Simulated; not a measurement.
# The antisite Sr_Cd in SrCd2P2 (P-3m1) at charge +1

One charge state (+1) of a antisite in SrCd2P2 (P-3m1), run in a cell of 40 host atoms with 1 Cd taken out and 1 Sr put in.

Calculated with an electronic-structure code; plane-wave PAW DFT, PBEsol and LDA; relaxation and single points of a defect supercell at fixed charge in a uniform background.

Most raw output is cut from this account.

### Step 1. Starting point

The cell holds 40 atoms: 9 Sr, 15 Cd and 16 P. Its edges and angles: a = 8.618 Å, b = 8.618 Å, c = 14.368 Å, α = 90.0°, β = 90.0°, γ = 120.0°. It derives from SrCd2P2 (space group P-3m1). Nearest the centre at fractional (0.333, 0.667, 0.682): Sr18 at 0.00 Å, P10 at 2.62 Å, P40 at 2.62 Å, P20 at 2.62 Å, P19 at 2.75 Å, Cd7 at 3.16 Å, Cd37 at 3.16 Å, Cd17 at 3.16 Å. The cell carries charge +1.

Structure file:

```xyz
40
Lattice="8.6185 0.0000 0.0000 -4.3092 7.4638 0.0000 0.0000 0.0000 14.3685" Properties=species:S:1:pos:R:3 pbc="T T T"
Sr    0.0000    0.0000    0.0000
Cd    0.0000    2.4879    4.5631
Cd    2.1546    1.2440    2.6212
P     2.1546    1.2440    5.3699
P     0.0000    2.4879    1.8143
Sr    0.0000    0.0000    7.1842
Cd    0.0000    2.4879   11.7473
Cd    2.1546    1.2440    9.8054
P     2.1546    1.2440   12.5542
P     0.0000    2.4879    8.9986
Sr   -2.1546    3.7319    0.0000
Cd   -2.1546    6.2199    4.5631
Cd    0.0000    4.9759    2.6212
P     0.0000    4.9759    5.3699
P    -2.1546    6.2199    1.8143
Sr   -2.1546    3.7319    7.1842
Cd   -2.1546    6.2199   11.7473
Sr    0.0000    4.9759    9.8054
P     0.0000    4.9759   12.5542
P    -2.1546    6.2199    8.9986
Sr    4.3092    0.0000    0.0000
Cd    4.3092    2.4879    4.5631
Cd    6.4639    1.2440    2.6212
P     6.4639    1.2440    5.3699
P     4.3092    2.4879    1.8143
Sr    4.3092    0.0000    7.1842
Cd    4.3092    2.4879   11.7473
Cd    6.4639    1.2440    9.8054
P     6.4639    1.2440   12.5542
P     4.3092    2.4879    8.9986
Sr    2.1546    3.7319    0.0000
Cd    2.1546    6.2199    4.5631
Cd    4.3092    4.9759    2.6212
P     4.3092    4.9759    5.3699
P     2.1546    6.2199    1.8143
Sr    2.1546    3.7319    7.1842
Cd    2.1546    6.2199   11.7473
Cd    4.3092    4.9759    9.8054
P     4.3092    4.9759   12.5542
P     2.1546    6.2199    8.9986
```

Known beforehand: the electronic dielectric constant, (12.07, 12.07, 10.95), and the static one, (18.72, 18.72, 23.61), computed on the host (DFPT, PBEsol).

The cell's shortest repeat is 8.6 Å.

The run is spin-polarised, with the moment locked to 1 μB.

### Step 2. Relaxing the atoms, PBEsol

Each atom starts 0.05 Å or so off its site in a random direction: a symmetric start keeps its symmetry, and would miss off-centre moves and Jahn–Teller distortions. Forces are taken at one point at (¼, ¼, ¼). The cell holds 1 electron fewer than the neutral one, with a uniform background that keeps it neutral on the whole. The electron count is odd, so at least one spin is unpaired; this run locks the moment at 1 μB.

The input, qp1_M1.relax/input.yaml:

```yaml
crystal:
  lattice:
    - [4.30924415, 0.0, 0.0]
    - [-2.15462207, 3.7319149, 0.0]
    - [0.0, 0.0, 7.18424643]
  atoms:
    - { symbol: Sr, position: [0.0, 0.0, 0.0] }
    - { symbol: Cd, position: [0.33333333, 0.66666667, 0.63515045] }
    - { symbol: Cd, position: [0.66666667, 0.33333333, 0.36484955] }
    - { symbol: P, position: [0.66666667, 0.33333333, 0.74745951] }
    - { symbol: P, position: [0.33333333, 0.66666667, 0.25254049] }
  supercell: [2, 2, 2]
  defects: [{ substitution: { at: 17, symbol: Sr } }]
total_charge: 1
basis:
  ecutwfc: 420
  xc_grid: 2
hamiltonian:
  xc: pbesol
kpoints:
  mp_grid: { grid: [1, 1, 1], shift: [0.25, 0.25, 0.25] }
magnetization:
  spin_polarized: true
  initial_magnetization: 1
  spin_locking: { lock_magnetization: hard }
scf:
  occupations: { method: fixed }
  max_iter: 60
output:
  forces: true
  charged_corrections:
    epsilon: [12.07, 12.07, 10.95]
    static_epsilon: [18.72, 18.72, 23.61]
relax:
  f_tol: 0.01
  max_steps: 80
  random_displacement: { amplitude: 0.05, seed: 9794 }
checkpoint:
  write: "../qp1_M1.relax.run"
  compress: false
  write_wavefunctions: true
  write_every: 100000
```

The run is started by

```bash
> dft run input.yaml --threads 4 --pin off --max-ram 6594MiB --backend cpu --events-out ev --progress --plain --runs-dir out
```

Wall time 73 s (4 threads of Intel Xeon Platinum 8488C (Sapphire Rapids), shared host); peak memory 2.9 GiB.

Step by step:

| step | energy less that of the first step (eV) | largest force component (eV/Å) |
| --- | --- | --- |
| 1 | 0.0000 | 1.3821 |
| 2 | -0.6433 | 0.6680 |
| 3 | -0.6164 | 0.2869 |
| 4 | -0.7347 | 0.0421 |
| 5 | -0.7359 | 0.0179 |
| 6 | -0.7364 | 0.0056 |

Relaxation step 3 was tried and not accepted.

The atoms that moved most (Å, from the sites as typed, ahead of the random displacement, the mean shift of all atoms taken out):

| atom | dx | dy | dz | length |
| --- | --- | --- | --- | --- |
| P20 | -0.177 | 0.110 | -0.049 | 0.214 |
| Cd17 | -0.090 | 0.055 | 0.096 | 0.143 |
| Sr18 | -0.089 | 0.044 | 0.071 | 0.122 |
| P10 | 0.021 | -0.107 | -0.051 | 0.121 |
| P19 | 0.019 | -0.014 | 0.109 | 0.111 |
| P40 | 0.095 | 0.026 | -0.049 | 0.110 |
| P34 | -0.002 | -0.012 | -0.066 | 0.067 |
| P4 | 0.005 | -0.003 | -0.066 | 0.066 |

The relaxed structure:

```xyz
40
Lattice="8.6185 0.0000 0.0000 -4.3092 7.4638 0.0000 0.0000 0.0000 14.3685" Properties=species:S:1:pos:R:3 pbc="T T T"
Sr    0.0036    0.0055    0.0281
Cd   -0.0231    2.5128    4.5796
Cd    2.1831    1.2315    2.5896
P     2.1575    1.2477    5.3049
P     0.0047    2.5002    1.8637
Sr   -0.0425    0.0242    7.1466
Cd    0.0077    2.4576   11.7960
Cd    2.1814    1.2620    9.7930
P     2.1855    1.2609   12.5565
P     0.0192    2.3870    8.9478
Sr   -2.1464    3.7270    0.0216
Cd   -2.1837    6.2378    4.5829
Cd    0.0229    4.9726    2.6040
P    -0.0026    4.9792    5.3463
P    -2.1510    6.2238    1.8531
Sr   -2.1948    3.7275    7.1346
Cd   -2.2468    6.2814   11.8439
Sr   -0.0905    5.0264    9.8767
P     0.0175    4.9684   12.6635
P    -2.3333    6.3359    8.9500
Sr    4.3238    0.0046    0.0222
Cd    4.2802    2.5059    4.5473
Cd    6.4948    1.2370    2.5931
P     6.4558    1.2550    5.3067
P     4.3144    2.4930    1.8387
Sr    4.3010    0.0452    7.1370
Cd    4.3163    2.4930   11.7725
Cd    6.4936    1.2296    9.7756
P     6.4866    1.2344   12.5371
P     4.3168    2.4922    9.0312
Sr    2.1655    3.7328    0.0374
Cd    2.1214    6.2372    4.5853
Cd    4.3398    4.9663    2.5916
P     4.3057    4.9707    5.3044
P     2.1572    6.2266    1.8663
Sr    2.1872    3.7104    7.1445
Cd    2.1868    6.2347   11.7897
Cd    4.3160    4.9605    9.7859
P     4.3154    4.9539   12.5543
P     2.2474    6.2518    8.9497
```

The largest force component ends at 0.0056 eV/Å, within the tolerance of 0.01 eV/Å. The energy fell by 0.74 eV, counted from the randomly displaced start.

Neighbours of Sr18 at the end:

| atom | distance (Å) |
| --- | --- |
| P20 | 2.757 |
| P19 | 2.790 |
| P40 | 2.798 |
| P10 | 2.800 |
| Cd17 | 3.177 |
| Cd7 | 3.208 |
| Cd37 | 3.210 |
| Sr16 | 3.692 |
| Sr26 | 3.698 |

### Step 3. Single point on the relaxed structure

The relaxed structure is kept and the sampling changed to a 2×2×2 shifted mesh. This run also reports how far each state near the gap is spread, and the spin density at the nuclei.

The sampling is now a 2×2×2 shifted mesh.

The input, qp1_M1.point/input.yaml:

```yaml
crystal:
  checkpoint: "../qp1_M1.relax.run"
  host: checkpoint
total_charge: 1
basis:
  ecutwfc: 420
  xc_grid: 2
hamiltonian:
  xc: pbesol
kpoints:
  mp_grid: { grid: [2, 2, 2], shift: [0.5, 0.5, 0.5] }
magnetization:
  spin_polarized: true
  initial_magnetization: 1
  spin_locking: { lock_magnetization: hard }
scf:
  occupations: { method: fermi_dirac, width: 0.01 }
  max_iter: 60
output:
  forces: true
  eigenvalues: true
  charged_corrections:
    epsilon: [12.07, 12.07, 10.95]
    static_epsilon: [18.72, 18.72, 23.61]
    defect_position: [0.333333, 0.666667, 0.682564]
  eigenstates: { localisation: true }
  populations: true
  efg: {}
checkpoint:
  read: "../qp1_M1.relax.run"
  write: "../qp1_M1.point.run"
  compress: false
  write_wavefunctions: false
  write_every: 100000
```

It took 90 s on 4 threads; peak memory 5.1 GiB.

Under PBEsol at a 2×2×2 shifted mesh the largest force component on this structure is 0.24 eV/Å, so it isn't at rest in these settings.

From eigenstates.tsv, first k-point; energies on the run's zero. The participation number counts the atoms that a state is spread over, of 40; bands count from 0.

| spin | band | energy (eV) | occupation | participation | largest share on | share |
| --- | --- | --- | --- | --- | --- | --- |
| down | 229 | 8.823 | 1.00 | 24.9 | P25 | 0.08 |
| down | 230 | 8.848 | 1.00 | 22.1 | P15 | 0.10 |
| down | 231 | 8.937 | 1.00 | 22.9 | P40 | 0.09 |
| down | 232 | 8.999 | 1.00 | 24.1 | P10 | 0.08 |
| down | 233 | 9.110 | 1.00 | 10.0 | P20 | 0.20 |
| down | 234 | 9.372 | 0.78 | 25.0 | P20 | 0.08 |
| down | 235 | 11.618 | 0.00 | 27.4 | Sr18 | 0.07 |
| down | 236 | 11.710 | 0.00 | 29.5 | Sr18 | 0.08 |
| down | 237 | 11.749 | 0.00 | 32.5 | Sr1 | 0.05 |
| down | 238 | 11.789 | 0.00 | 34.6 | Sr1 | 0.05 |
| down | 239 | 11.860 | 0.00 | 34.1 | Sr11 | 0.06 |
| up | 229 | 8.786 | 1.00 | 25.6 | P29 | 0.08 |
| up | 230 | 8.812 | 1.00 | 22.8 | P15 | 0.09 |
| up | 231 | 8.895 | 1.00 | 23.2 | P10 | 0.09 |
| up | 232 | 8.957 | 1.00 | 24.0 | P10 | 0.08 |
| up | 233 | 9.065 | 1.00 | 10.1 | P20 | 0.19 |
| up | 234 | 9.329 | 1.00 | 25.2 | P20 | 0.08 |
| up | 235 | 11.604 | 0.00 | 27.3 | Sr18 | 0.07 |
| up | 236 | 11.695 | 0.00 | 29.5 | Sr18 | 0.08 |
| up | 237 | 11.735 | 0.00 | 32.5 | Sr1 | 0.05 |
| up | 238 | 11.773 | 0.00 | 34.7 | Sr1 | 0.04 |
| up | 239 | 11.845 | 0.00 | 34.1 | Sr11 | 0.05 |

Valence electrons by atom (Löwdin), nearest atoms first, with the excess over far atoms of the same element, which can also hold differences between inequivalent host sites (the log counts sites from 0):

| atom | distance from the centre (Å) | electrons | excess |
| --- | --- | --- | --- |
| Sr18 | 0.13 | 8.499 | 0.036 |
| P40 | 2.72 | 6.537 | 0.051 |
| P10 | 2.73 | 6.537 | 0.051 |
| P20 | 2.83 | 6.547 | 0.061 |
| P19 | 2.86 | 6.516 | 0.030 |
| Cd37 | 3.21 | 18.847 | 0.029 |
| Cd7 | 3.21 | 18.847 | 0.029 |
| Cd17 | 3.30 | 18.855 | 0.037 |

The largest moments in the atoms' spheres: P20 0.04, P14 0.04, P34 0.04, P4 0.04, P24 0.04, P10 0.04 μB.

Contact couplings A = (2/3) μ0 ge μB gN μN ρs / (2S h), for each element's most abundant magnetic isotope:

| atom | isotope | distance from the centre (Å) | contact spin density (e/Å³) | A (MHz) |
| --- | --- | --- | --- | --- |
| Cd12 | 111Cd | 5.80 | -0.286 | 40.3 |
| Cd32 | 111Cd | 5.77 | -0.281 | 39.7 |
| Cd2 | 111Cd | 5.78 | -0.280 | 39.5 |
| Cd22 | 111Cd | 7.22 | -0.271 | 38.2 |
| Cd13 | 111Cd | 7.17 | -0.265 | 37.4 |
| Cd23 | 111Cd | 8.35 | -0.257 | 36.2 |
| Cd33 | 111Cd | 8.34 | -0.255 | 36.0 |
| Cd3 | 111Cd | 8.34 | -0.254 | 35.8 |
| Cd8 | 111Cd | 4.31 | -0.246 | 34.7 |
| Cd38 | 111Cd | 4.30 | -0.244 | 34.4 |

### Step 4. Single point, LDA

LDA on the same structure is run to see how far the result rests on the functional, though not on the errors that semilocal functionals share; the sampling changes too, to one point at (¼, ¼, ¼), so differences hold both changes.

The sampling is now one point at (¼, ¼, ¼).

The input, qp1_M1.lda/input.yaml:

```yaml
crystal:
  checkpoint: "../qp1_M1.relax.run"
  host: checkpoint
total_charge: 1
basis:
  ecutwfc: 420
  xc_grid: 2
hamiltonian:
  xc: lda
kpoints:
  mp_grid: { grid: [1, 1, 1], shift: [0.25, 0.25, 0.25] }
magnetization:
  spin_polarized: true
  initial_magnetization: 1
  spin_locking: { lock_magnetization: hard }
scf:
  occupations: { method: fermi_dirac, width: 0.01 }
  max_iter: 60
output:
  forces: true
  eigenvalues: true
  charged_corrections:
    epsilon: [12.07, 12.07, 10.95]
    static_epsilon: [18.72, 18.72, 23.61]
    defect_position: [0.333333, 0.666667, 0.682564]
checkpoint:
  write: "../qp1_M1.lda.run"
  compress: false
  write_wavefunctions: false
  write_every: 100000
```

It took 23 s on 4 threads; peak memory 2.7 GiB; 89 s of CPU time.

Under LDA at one point at (¼, ¼, ¼) the largest force component on this structure is 0.10 eV/Å. Filled and empty levels lie 0.07 eV apart, against 0.08 eV under PBEsol at the same k-points.

The largest moments in the atoms' spheres: P20 0.05, P34 0.04, P14 0.04, P35 0.04, P4 0.04, P10 0.04 μB.

From the caveats of place-levels on the PBEsol run of this state at a 2×2×2 shifted mesh, each cut to its opening words:

- charge +1 (1 μB): how wide its charge is, is not read beside other atoms or cores, and a band state would take no correction
- charge +1 (1 μB): a band-filling correction moves a carrier to the host's band edge, which changes its energy by -0.437 eV
- charge +1 (1 μB): the host's ions (past the first shell or, of a walk that freed a part, those that it held) aren't shown at rest: they stand up to 0.129 Å off their sites, 1.70 [...]
- charge +1 (1 μB): its displacements don't fall off away from the defect: farther atoms stand 0.045 Å off the host's places
- charge +1 (1 μB): its moments are held at its close (magnetization.spin_locking), by a field of 0.071 eV a Bohr magneton, and its energy and levels are of the state that this [...]

### Step 5. What came out

```yaml
charge: +1
total_moment: 1.00 μB, locked in the input
energy_gained_in_the_first_finished_relaxation_of_this_state_as_set_up: 0.74 eV, from the randomly displaced start
largest_displacement_from_the_ideal_sites_pbesol: 0.21 Å
neighbours_of_sr18_pbesol: P 2.76, P 2.79, P 2.80, P 2.80, Cd 3.18, Cd 3.21, Cd 3.21 Å
move_of_sr18_off_its_site: 0.12 Å
states_at_the_filling_edge: filled in part
largest_moment_in_an_atom_s_sphere: 0.04 μB on P20; 3 others come within a tenth of that
largest_moment_in_an_atom_s_sphere: 0.05 μB on P20
```

At charge +1 the cell relaxes by 0.74 eV from its start (a figure that depends in part on that start) in its first finished relaxation; after the last one (PBEsol) atoms stand up to 0.21 Å from the ideal sites. place-levels (PBEsol) holds charge +1 at 1 μB, and puts (+1/0) at 0.00 eV (with band filling) above the valence top, with a gap of 0.79 eV. The energy fell by 0.736 eV from the randomly displaced start; against the sites as typed, P20 ends farthest off, by 0.21 Å, once the mean shift is taken out. Under PBEsol at a 2×2×2 shifted mesh the largest force component on this structure is 0.24 eV/Å, so it isn't at rest in these settings. Under PBEsol at a 2×2×2 shifted mesh, some levels at the filling edge are filled in part, under a smearing of 0.01 eV. Under PBEsol at a 2×2×2 shifted mesh, the place-levels run that reads this state adds a band-filling term of -0.44 eV, which it does where it finds carriers beyond a band edge of the host. Under PBEsol the spin or a carrier reads as spread out; as far as it is, those hyperfine couplings shrink as the cell grows and aren't those of a centre alone. Under LDA at one point at (¼, ¼, ¼), the place-levels run that reads this state adds a band-filling term of -0.52 eV, which it does where it finds carriers beyond a band edge of the host. What this leaves open: the images are only 8.6 Å apart; PBEsol makes the gap too small and tends to spread out bound carriers; spin–orbit coupling, which can matter with heavy atoms, is left out; force components of up to 0.24 eV/Å remain in a run at the final settings.

[Logs are printed without paths, hosts, clocks, repeated set-up lines and the standing remarks that a program may print on its own settings, such as how far it seeks lower states.]

[Hosts, paths, dates, database ids (printed as entryN), source tags and the programs' standing remarks are cut or masked in the printed files.]

[A defect's name tells the site on which it was built; relaxed atoms can leave that site.]

[For some hosts the program warned that the k-mesh of the response run may be too coarse for force constants and the static dielectric constant; such warnings are not shown here.]
